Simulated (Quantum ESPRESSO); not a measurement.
Consider Ta (Im-3m), space group Im-3m.

It takes space group Im-3m (No. 229, cubic). The conventional cell has a = 3.240 Å, b = 3.240 Å, c = 3.240 Å, α = 90.00°, β = 90.00°, γ = 90.00°. Ta has 8 Ta at 2.81 Å nearest.

```
Ta
1.0
    -1.62009    1.62009    1.62009
     1.62009   -1.62009    1.62009
     1.62009    1.62009   -1.62009
Ta
1
Direct
  0.00000 0.00000 0.00000
```

Computed with Quantum ESPRESSO 7.5: DFT LDA, scalar-relativistic, plane waves, PseudoDojo 0.4.1 norm-conserving pseudopotentials. Run with cutoff 789.1 eV, cold occupations, smearing width 0.2721 eV, n Wannier 9, projections Ta: s;p;d, frozen window top 2.5 eV over the Fermi level, coarse k mesh 8×8×8, 4×4×4 q-mesh, 12×12×12 k-mesh, fine q mesh 16×16×16, fine mesh 32×32×32, delta width 0.1 eV, window 0.41 eV. The last refinement of the mesh moved the resistivity by 13 %, so it is not converged, and no rank of the meshes against a measured value means much. Spin–orbit coupling is left out, though Ta is heavy. The q mesh of ph.x (4×4×4), the k mesh and smearing of the ground state (12×12×12) and EPW's coarse k mesh (8×8×8) were not varied.

**Question.** Predict the a2F against phonon energy.

λ = 2∫α²F(ω)/ω dω weights soft modes most: the lower half of the spectrum holds 16 % of the area but 30 % of λ. The coupling constant from the curve is λ = 1.1; modes below 12.6 meV give half. The most distinct maxima of the a2F lie at 12.08 and 18.66 meV, the highest at 18.7 meV.

The a2F has structure finer than the step of the table below, so its rows give means over 1 meV, whole bins alone (the curve runs from 0.047 to 23.4 meV). Peaks (meV: height): 12.1: 0.882, 18.7: 1.54.

A2F against phonon energy; means over each step:

```csv
phonon energy (meV),a2F
1,0.00795
2,0.0106
3,0.0312
4,0.0482
5,0.0670
6,0.108
7,0.123
8,0.206
9,0.208
10,0.307
11,0.475
12,0.801
13,0.462
14,0.430
15,0.347
16,0.462
17,0.426
18,1.09
19,1.11
20,0.199
21,0.0424
22,0.00200
```

Wall times in the study that this comes from, which may hold more runs than are used here (LDA, Ta, 1 atom, cutoff 789.1 eV), all on 8 MPI ranks of Arm Neoverse N1, shared host:

| program | run | k-mesh | q-mesh | fine q-mesh | dense mesh | wall time |
| --- | --- | --- | --- | --- | --- | --- |
| Quantum ESPRESSO's pw.x | cell relaxation | 12×12×12 | – | – | – | 9.5 s |
| Quantum ESPRESSO's pw.x | SCF | 12×12×12 | – | – | – | 2.6 s |
| Quantum ESPRESSO's ph.x | phonons by linear response | 12×12×12 | 4×4×4 | – | – | 7.7 min |
| Quantum ESPRESSO's pw.x | bands at fixed density | – | – | – | – | 4.3 s |
| Quantum ESPRESSO's pw.x | states at fixed density | 8×8×8 | – | – | – | 30 s |
| Quantum ESPRESSO's epw.x | Wannier functions and couplings on the coarse meshes | 8×8×8 | 4×4×4 | – | – | 6.2 min |
| Quantum ESPRESSO's epw.x | Eliashberg function and coupling | 8×8×8 | 4×4×4 | 10×10×10 | 20×20×20 | 4 min |
| Quantum ESPRESSO's epw.x | resistivity from the Boltzmann equation | 8×8×8 | 4×4×4 | 12×12×12 | 24×24×24 | 6.1 min |
| Quantum ESPRESSO's epw.x | resistivity from the Boltzmann equation (altered settings) | 8×8×8 | 4×4×4 | 8×8×8 | 8×8×8 | 71 s |
| Quantum ESPRESSO's epw.x | resistivity from the Boltzmann equation | 8×8×8 | 4×4×4 | 16×16×16 | 32×32×32 | 16 min |
| Quantum ESPRESSO's epw.x | Eliashberg function and coupling | 8×8×8 | 4×4×4 | 16×16×16 | 32×32×32 | 18 min |
| Quantum ESPRESSO's epw.x | resistivity from the Boltzmann equation | 8×8×8 | 4×4×4 | 20×20×20 | 40×40×40 | 50 min |

Each time is that of one step. Some steps read the files of earlier runs, which need not all be listed here.

[The logs of pw.x and epw.x are selected lines.]

[Logs are printed without paths, hosts, clocks, repeated set-up lines and the standing remarks that a program may print on its own settings, such as how far it seeks lower states.]

[Hosts, paths, dates, database ids (printed as entryN), source tags and the programs' standing remarks are cut or masked in the printed files.]
